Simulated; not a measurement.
# S_H in AlH3 (R-3c), charge +1, part 2 of 3

How does the lattice of AlH3 (R-3c) respond to S_H at charge +1, and which states lie at the filling edge? The model is a cell of 64 host atoms with 1 H taken out and 1 S put in.

Plane-wave PAW DFT, LDA; relaxation and single points of a defect supercell at fixed charge in a uniform background.

So far. Step 2 (Geometry, LDA): After 100 cycles the residual stands at 0.0043, against 0.0033 at cycle 51 and a least value of 0.0023. The cap of 100 cycles in the input ended the loop.

### 3. Geometry

Level of this step: plane-wave PAW DFT, LDA; relaxation of all atoms of a defect supercell at fixed charge in a uniform background.

Random displacements of about 0.03 Å break the site symmetry at the start, so that the relaxation can reach a distorted minimum if there is one. Forces are taken at one point at (¼, ¼, ¼). The cell holds 1 electron fewer than the neutral one, with a uniform background that keeps it neutral on the whole.

Run again with a Fermi–Dirac width of 0.01 eV in place of fixed occupations.

Input file qp1.relax_smeared/input.yaml:

```yaml
crystal:
  lattice:
    - [4.29437445, 2.47935828, 7.79164247]
    - [-4.29437445, 2.47935828, 7.79164247]
    - [0.0, -4.95871645, 7.7916425]
  atoms:
    - { symbol: Al, position: [0.25, 0.25, 0.25] }
    - { symbol: Al, position: [0.0, 0.0, 0.0] }
    - { symbol: H, position: [0.20360754, 0.375, 0.04639246] }
    - { symbol: H, position: [0.375, 0.04639246, 0.20360754] }
    - { symbol: H, position: [0.45360754, 0.29639246, 0.125] }
    - { symbol: H, position: [0.125, 0.45360754, 0.29639246] }
    - { symbol: H, position: [0.29639246, 0.125, 0.45360754] }
    - { symbol: H, position: [0.04639246, 0.20360754, 0.375] }
    - { symbol: Al, position: [0.25, 0.25, 0.75] }
    - { symbol: Al, position: [0.0, 0.0, 0.5] }
    - { symbol: H, position: [0.20360754, 0.375, 0.54639246] }
    - { symbol: H, position: [0.375, 0.04639246, 0.70360754] }
    - { symbol: H, position: [0.45360754, 0.29639246, 0.625] }
    - { symbol: H, position: [0.125, 0.45360754, 0.79639246] }
    - { symbol: H, position: [0.29639246, 0.125, 0.95360754] }
    - { symbol: H, position: [0.04639246, 0.20360754, 0.875] }
    - { symbol: Al, position: [0.25, 0.75, 0.25] }
    - { symbol: Al, position: [0.0, 0.5, 0.0] }
    - { symbol: H, position: [0.20360754, 0.875, 0.04639246] }
    - { symbol: H, position: [0.375, 0.54639246, 0.20360754] }
    - { symbol: H, position: [0.45360754, 0.79639246, 0.125] }
    - { symbol: H, position: [0.125, 0.95360754, 0.29639246] }
    - { symbol: H, position: [0.29639246, 0.625, 0.45360754] }
    - { symbol: H, position: [0.04639246, 0.70360754, 0.375] }
    - { symbol: Al, position: [0.25, 0.75, 0.75] }
    - { symbol: Al, position: [0.0, 0.5, 0.5] }
    - { symbol: H, position: [0.20360754, 0.875, 0.54639246] }
    - { symbol: S, position: [0.375, 0.54639246, 0.70360754] }
    - { symbol: H, position: [0.45360754, 0.79639246, 0.625] }
    - { symbol: H, position: [0.125, 0.95360754, 0.79639246] }
    - { symbol: H, position: [0.29639246, 0.625, 0.95360754] }
    - { symbol: H, position: [0.04639246, 0.70360754, 0.875] }
    - { symbol: Al, position: [0.75, 0.25, 0.25] }
    - { symbol: Al, position: [0.5, 0.0, 0.0] }
    - { symbol: H, position: [0.70360754, 0.375, 0.04639246] }
    - { symbol: H, position: [0.875, 0.04639246, 0.20360754] }
    - { symbol: H, position: [0.95360754, 0.29639246, 0.125] }
    - { symbol: H, position: [0.625, 0.45360754, 0.29639246] }
    - { symbol: H, position: [0.79639246, 0.125, 0.45360754] }
    - { symbol: H, position: [0.54639246, 0.20360754, 0.375] }
    - { symbol: Al, position: [0.75, 0.25, 0.75] }
    - { symbol: Al, position: [0.5, 0.0, 0.5] }
    - { symbol: H, position: [0.70360754, 0.375, 0.54639246] }
    - { symbol: H, position: [0.875, 0.04639246, 0.70360754] }
    - { symbol: H, position: [0.95360754, 0.29639246, 0.625] }
    - { symbol: H, position: [0.625, 0.45360754, 0.79639246] }
    - { symbol: H, position: [0.79639246, 0.125, 0.95360754] }
    - { symbol: H, position: [0.54639246, 0.20360754, 0.875] }
    - { symbol: Al, position: [0.75, 0.75, 0.25] }
    - { symbol: Al, position: [0.5, 0.5, 0.0] }
    - { symbol: H, position: [0.70360754, 0.875, 0.04639246] }
    - { symbol: H, position: [0.875, 0.54639246, 0.20360754] }
    - { symbol: H, position: [0.95360754, 0.79639246, 0.125] }
    - { symbol: H, position: [0.625, 0.95360754, 0.29639246] }
    - { symbol: H, position: [0.79639246, 0.625, 0.45360754] }
    - { symbol: H, position: [0.54639246, 0.70360754, 0.375] }
    - { symbol: Al, position: [0.75, 0.75, 0.75] }
    - { symbol: Al, position: [0.5, 0.5, 0.5] }
    - { symbol: H, position: [0.70360754, 0.875, 0.54639246] }
    - { symbol: H, position: [0.875, 0.54639246, 0.70360754] }
    - { symbol: H, position: [0.95360754, 0.79639246, 0.625] }
    - { symbol: H, position: [0.625, 0.95360754, 0.79639246] }
    - { symbol: H, position: [0.79639246, 0.625, 0.95360754] }
    - { symbol: H, position: [0.54639246, 0.70360754, 0.875] }
  host:
    repeats: [2, 2, 2]
    atoms:
      - { symbol: Al, position: [0.5, 0.5, 0.5] }
      - { symbol: Al, position: [0.0, 0.0, 0.0] }
      # ... 6 more atoms of the perfect host
total_charge: 1
basis:
  ecutwfc: 420
  xc_grid: 2
hamiltonian:
  xc: lda
kpoints:
  mp_grid: { grid: [1, 1, 1], shift: [0.25, 0.25, 0.25] }
scf:
  occupations: { method: fermi_dirac, width: 0.01 }
  max_iter: 100
output:
  forces: true
  charged_corrections:
    epsilon: [5.15, 5.15, 5.35]
    static_epsilon: [11.67, 11.67, 14.54]
    defect_position: [0.375, 0.55869, 0.69131]
relax:
  f_tol: 0.02
  max_steps: 80
  random_displacement: { amplitude: 0.03, seed: 9990 }
checkpoint:
  write: "../qp1.relax_smeared.run"
  compress: false
  write_wavefunctions: true
  write_every: 100000
```

The run is started by

```bash
> dft run input.yaml --threads 2 --pin off --max-ram 3768MiB --backend cpu --events-out ev --progress --plain --runs-dir out
```

Numbers of over 12 decimals in the logs are rounded to 6 here.

Output:

```text
[...]
Crystal: 64 atoms, lattice volume = 497.759 Å³
Basis set: ecut = 420 eV, 9777 PW (Γ), exchange–correlation on 128×128×128 points (8 copies of the dense FFT grid, shifted against one another)
Bands: 114, of which v1, the nominal top of the filled ones, is band 50 counted from 1 (49 counted from 0)
Symmetry: 1 space group operations
k-points: 1
[...]
SCF iter   1: F=—  HF=-9804.192583 eV  |F-HF|=—  |Δ(HF+E_count)|=         —  Δρ=1.49e-2  dr2=1.08e0  ethr=1.77e-3  ⟨swp⟩=6.0  Hψ=575  notcnv=0  defer=52
[...]
SCF iter   9: F=-9803.887095 eV  HF=-9803.887095 eV  |F-HF|=1.46e-7  |Δ(HF+E_count)|=   7.44e-7  Δρ=5.90e-6  dr2=2.05e-7  ethr=1.00e-8  ⟨swp⟩=3.0  Hψ=219  notcnv=0
SCF 1 converged in 9 iterations: F = -9803.887095 eV  dr2 = 2.05e-7
[...]
relax step   1: F+E_penalty+E_count = -9803.88709456 eV  Δ(F+E_penalty+E_count) = +0.000e0 eV  max|allowed force component| = 1.480e1 eV/Å  Δτ_max = 0.0000 Å  (9 SCF iters, dr2 threshold 1.00e-5 eV, accepted)
[... the SCF cycles and remarks between the steps are left out from here to the last step ...]
relax step   2: F+E_penalty+E_count = -9809.61380858 eV  Δ(F+E_penalty+E_count) = -5.727e0 eV  max|allowed force component| = 4.627e0 eV/Å  Δτ_max = 0.1910 Å  (9 SCF iters, dr2 threshold 1.00e-4 eV, accepted)
relax step   3: F+E_penalty+E_count = -9811.29160800 eV  Δ(F+E_penalty+E_count) = -1.678e0 eV  max|allowed force component| = 1.272e0 eV/Å  Δτ_max = 0.1939 Å  (6 SCF iters, dr2 threshold 1.00e-4 eV, accepted)
relax step   4: F+E_penalty+E_count = -9811.98543038 eV  Δ(F+E_penalty+E_count) = -6.938e-1 eV  max|allowed force component| = 6.737e-1 eV/Å  Δτ_max = 0.1963 Å  (6 SCF iters, dr2 threshold 1.00e-4 eV, accepted)
relax step   5: F+E_penalty+E_count = -9812.41819965 eV  Δ(F+E_penalty+E_count) = -4.328e-1 eV  max|allowed force component| = 8.914e-1 eV/Å  Δτ_max = 0.1951 Å  (6 SCF iters, dr2 threshold 3.43e-5 eV, accepted)
relax step   6: F+E_penalty+E_count = -9812.76138363 eV  Δ(F+E_penalty+E_count) = -3.432e-1 eV  max|allowed force component| = 6.320e-1 eV/Å  Δτ_max = 0.1908 Å  (5 SCF iters, dr2 threshold 1.00e-4 eV, accepted)
relax step   7: F+E_penalty+E_count = -9812.94937905 eV  Δ(F+E_penalty+E_count) = -1.880e-1 eV  max|allowed force component| = 1.027e0 eV/Å  Δτ_max = 0.1902 Å  (5 SCF iters, dr2 threshold 1.00e-4 eV, accepted)
relax step   8: F+E_penalty+E_count = -9813.24421037 eV  Δ(F+E_penalty+E_count) = -2.948e-1 eV  max|allowed force component| = 4.420e-1 eV/Å  Δτ_max = 0.1949 Å  (5 SCF iters, dr2 threshold 1.00e-4 eV, accepted)
relax step   9: F+E_penalty+E_count = -9813.40951345 eV  Δ(F+E_penalty+E_count) = -1.653e-1 eV  max|allowed force component| = 4.315e-1 eV/Å  Δτ_max = 0.1956 Å  (4 SCF iters, dr2 threshold 3.62e-5 eV, accepted)
relax step  10: F+E_penalty+E_count = -9813.46611733 eV  Δ(F+E_penalty+E_count) = -5.660e-2 eV  max|allowed force component| = 8.766e-1 eV/Å  Δτ_max = 0.1952 Å  (4 SCF iters, dr2 threshold 3.45e-5 eV, accepted)
relax step  11: F+E_penalty+E_count = -9813.52254289 eV  Δ(F+E_penalty+E_count) = -5.643e-2 eV  max|allowed force component| = 6.244e-1 eV/Å  Δτ_max = 0.1937 Å  (4 SCF iters, dr2 threshold 1.00e-4 eV, accepted)
relax step  12: F+E_penalty+E_count = -9813.64331263 eV  Δ(F+E_penalty+E_count) = -1.208e-1 eV  max|allowed force component| = 3.561e-1 eV/Å  Δτ_max = 0.2000 Å  (5 SCF iters, dr2 threshold 1.00e-4 eV, accepted)
relax step  13: F+E_penalty+E_count = -9813.73728302 eV  Δ(F+E_penalty+E_count) = -9.397e-2 eV  max|allowed force component| = 3.000e-1 eV/Å  Δτ_max = 0.1933 Å  (4 SCF iters, dr2 threshold 4.13e-5 eV, accepted)
relax step  14: F+E_penalty+E_count = -9813.82551323 eV  Δ(F+E_penalty+E_count) = -8.823e-2 eV  max|allowed force component| = 1.875e-1 eV/Å  Δτ_max = 0.1952 Å  (5 SCF iters, dr2 threshold 2.93e-5 eV, accepted)
relax step  15: F+E_penalty+E_count = -9813.88713885 eV  Δ(F+E_penalty+E_count) = -6.163e-2 eV  max|allowed force component| = 2.768e-1 eV/Å  Δτ_max = 0.1954 Å  (5 SCF iters, dr2 threshold 1.37e-5 eV, accepted)
relax step  16: F+E_penalty+E_count = -9813.93736011 eV  Δ(F+E_penalty+E_count) = -5.022e-2 eV  max|allowed force component| = 4.013e-1 eV/Å  Δτ_max = 0.1934 Å  (5 SCF iters, dr2 threshold 2.99e-5 eV, accepted)
relax step  17: F+E_penalty+E_count = -9813.99487203 eV  Δ(F+E_penalty+E_count) = -5.751e-2 eV  max|allowed force component| = 1.803e-1 eV/Å  Δτ_max = 0.2000 Å  (5 SCF iters, dr2 threshold 1.00e-4 eV, accepted)
relax step  18: F+E_penalty+E_count = -9813.99306896 eV  Δ(F+E_penalty+E_count) = +1.803e-3 eV  max|allowed force component| = 2.743e-1 eV/Å  Δτ_max = 0.0642 Å  (5 SCF iters, dr2 threshold 6.56e-6 eV, rejected (line search))
relax step  19: F+E_penalty+E_count = -9814.00854427 eV  Δ(F+E_penalty+E_count) = -1.367e-2 eV  max|allowed force component| = 1.157e-1 eV/Å  Δτ_max = 0.0321 Å  (6 SCF iters, accepted)
relax step  20: F+E_penalty+E_count = -9814.01136515 eV  Δ(F+E_penalty+E_count) = -2.821e-3 eV  max|allowed force component| = 1.119e-1 eV/Å  Δτ_max = 0.0337 Å  (5 SCF iters, dr2 threshold 2.70e-6 eV, accepted)
relax step  21: F+E_penalty+E_count = -9814.01141754 eV  Δ(F+E_penalty+E_count) = -5.239e-5 eV  max|allowed force component| = 1.440e-1 eV/Å  Δτ_max = 0.0273 Å  (3 SCF iters, dr2 threshold 5.16e-6 eV, accepted)
relax step  22: F+E_penalty+E_count = -9814.01299667 eV  Δ(F+E_penalty+E_count) = -1.579e-3 eV  max|allowed force component| = 1.976e-2 eV/Å  Δτ_max = 0.0209 Å  (3 SCF iters, dr2 threshold 1.94e-5 eV, accepted)
iter 1 solved again at ethr=2.45e-9 eV; its pass at ethr=3.10e-3 eV (dr2=2.45e-6 eV) is discarded
[...]
SCF iter   3: F=-9814.012997 eV  HF=-9814.012997 eV  |F-HF|=9.96e-9  |Δ(HF+E_count)|=   4.04e-8  Δρ=2.17e-6  dr2=3.15e-8  ethr=1.00e-10  ⟨swp⟩=3.0  Hψ=272  notcnv=0
SCF 23 converged in 3 iterations: F = -9814.012997 eV  dr2 = 3.15e-8
relax step  23: F+E_penalty+E_count = -9814.01299724 eV  Δ(F+E_penalty+E_count) = -5.701e-7 eV  max|allowed force component| = 1.984e-2 eV/Å  Δτ_max = 0.0000 Å  (3 SCF iters, accepted)
NSCF: frozen V_eff on 1 k-points
the band table was solved once a step of the walk had ended and its energy, with any forces and stress, was formed, with the checks that follow a solve (683 applications of the Hamiltonian). They found nothing against the state; [...]
SCF converged after 3 iterations
Free energy (F): -9814.012997 eV
[...]
Internal energy: -9814.012997 eV  (E = F + TS)
E sigma→0 (E₀):  -9814.012997 eV
Fermi energy:    3.587609 eV
[...]
--- Forces (eV/Å), atoms counted from 1 ---
  atom   1  Al     0.00520515    -0.00250660    -0.00379028
  atom   2  Al    -0.00159548     0.00093339     0.00541986
  [... 10 atoms left out ...]
  atom  13  H     -0.01800383    -0.00566881     0.00832861
  [... 9 atoms left out ...]
  atom  23  H      0.00538866    -0.00615455     0.00786897
  [... 1 atom left out ...]
  atom  25  Al     0.00092004     0.00674632     0.00783741
  [... 1 atom left out ...]
  atom  27  H      0.00030116    -0.00101953     0.00166452
  atom  28  S      0.01983938     0.01661114     0.00337881
  atom  29  H      0.00109562     0.00521085     0.00389226
  [... 1 atom left out ...]
  atom  31  H     -0.00183590    -0.00176520    -0.00466134
  atom  32  H      0.00277067    -0.00063049    -0.00612070
  [... 23 atoms left out ...]
  atom  56  H     -0.00001655     0.00482208     0.00540184
  [... 1 atom left out ...]
  atom  58  Al     0.00174479    -0.00164816    -0.00613084
  [... 6 atoms left out ...]
  max |Σ_I F_I| component: 7.85e-5 eV/Å
--- Charged-cell corrections in eV (Makov–Payne, q = +1.000 e, ε = [11.670, 11.670, 14.540]) ---
  F (periodic)     = -9814.012997  (uncorrected; the corrections below are reported, never added to it)
  E_corr1          = +0.208954  (monopole, q²α_M/2ε̄L, of the cell on which ε is isotropic)
  F Makov-Payne    = -9813.804043  (F + E_corr1; no measured alignment; for a localised charge, not one spread in a band: unchecked)
  no potential alignment in this run, which stands beside a crystal: run the host's input off dft write-host-input, and read the two finished runs by dft place-levels (neither reads a slab, a wire or a sheet, whose cell leaves a vacuum)
--- Band table (eV) ---
[...]
--- Relaxed structure (23 steps of the walk, 22 accepted, 0 SCFs on fresh bases) ---
  F+E_penalty+E_count = -9814.01299724 eV   max|allowed force component| = 1.984e-2 eV/Å
  atoms:
    - { symbol: Al, position: [0.257315, 0.244732, 0.260721] }
    - { symbol: Al, position: [-0.003253, 0.007372, 0.001835] }
    [... 10 atoms left out ...]
    - { symbol: H, position: [0.505368, 0.252356, 0.590305] }
    [... 9 atoms left out ...]
    - { symbol: H, position: [0.335036, 0.600935, 0.415246] }
    [... 1 atom left out ...]
    - { symbol: Al, position: [0.221863, 0.774995, 0.768509] }
    [... 1 atom left out ...]
    - { symbol: H, position: [0.194387, 0.867289, 0.561397] }
    - { symbol: S, position: [0.213793, 0.500591, 0.748650] }
    - { symbol: H, position: [0.443810, 0.790012, 0.630499] }
    [... 1 atom left out ...]
    - { symbol: H, position: [0.301418, 0.610064, 0.946736] }
    - { symbol: H, position: [0.013303, 0.736405, 0.922221] }
    [... 23 atoms left out ...]
    - { symbol: H, position: [0.541827, 0.684401, 0.402035] }
    [... 1 atom left out ...]
    - { symbol: Al, position: [0.524675, 0.471676, 0.477971] }
    [... 6 atoms left out ...]
```

It took 81 s on 2 threads of Arm Neoverse V2, shared host; peak memory 0.63 GiB; 2.6 min of CPU time.

Relaxation path (22 of 23):

```tsv
step	energy less that of the first step (eV)	largest force component (eV/Å)
1	0.0000	14.7994
2	-5.7267	4.6269
3	-7.4045	1.2724
4	-8.0983	0.6737
5	-8.5311	0.8914
6	-8.8743	0.6320
7	-9.0623	1.0269
8	-9.3571	0.4420
9	-9.5224	0.4315
10	-9.5790	0.8766
11	-9.6354	0.6244
13	-9.8502	0.3000
14	-9.9384	0.1875
15	-10.0000	0.2768
16	-10.0503	0.4013
17	-10.1078	0.1803
18	-10.1060	0.2743
19	-10.1214	0.1157
20	-10.1243	0.1119
21	-10.1243	0.1440
22	-10.1259	0.0198
23	-10.1259	0.0198
```

Relaxation step 18 was tried and not accepted.

The atoms that moved most (Å, from the sites as typed, ahead of the random displacement):

```tsv
atom	dx	dy	dz	length
S28	-0.497	-0.736	-1.262	1.543
H14	-1.045	1.102	0.155	1.527
H32	-0.284	-0.234	0.365	0.519
H13	0.410	0.192	-0.210	0.499
H23	0.268	0.227	-0.186	0.397
Al18	-0.124	-0.182	0.277	0.354
Al58	0.226	0.101	-0.200	0.319
H52	-0.016	-0.272	0.130	0.302
```

The largest force component ends at 0.0198 eV/Å, within the tolerance of 0.02 eV/Å. The energy fell by 10.13 eV, counted from the randomly displaced start.

Neighbours of S28 at the end:

```tsv
atom	distance (Å)
H14	1.434
Al18	2.289
Al9	2.323
H23	2.370
H3	2.491
Al58	2.511
H32	2.600
H13	2.641
H61	2.663
Al25	2.687
```

Among the atoms that came to bonding distance: H14–S28 1.43 Å (from 2.44).

[end of part 2 of 3]

[Logs are printed without paths, hosts, clocks, repeated set-up lines and the standing remarks that a program may print on its own settings, such as how far it seeks lower states.]

[Hosts, paths, dates, database ids (printed as entryN), source tags and the programs' standing remarks are cut or masked in the printed files.]

[A defect's name tells the site on which it was built; relaxed atoms can leave that site.]

[For some hosts the program warned that the k-mesh of the response run may be too coarse for force constants and the static dielectric constant; such warnings are not shown here.]
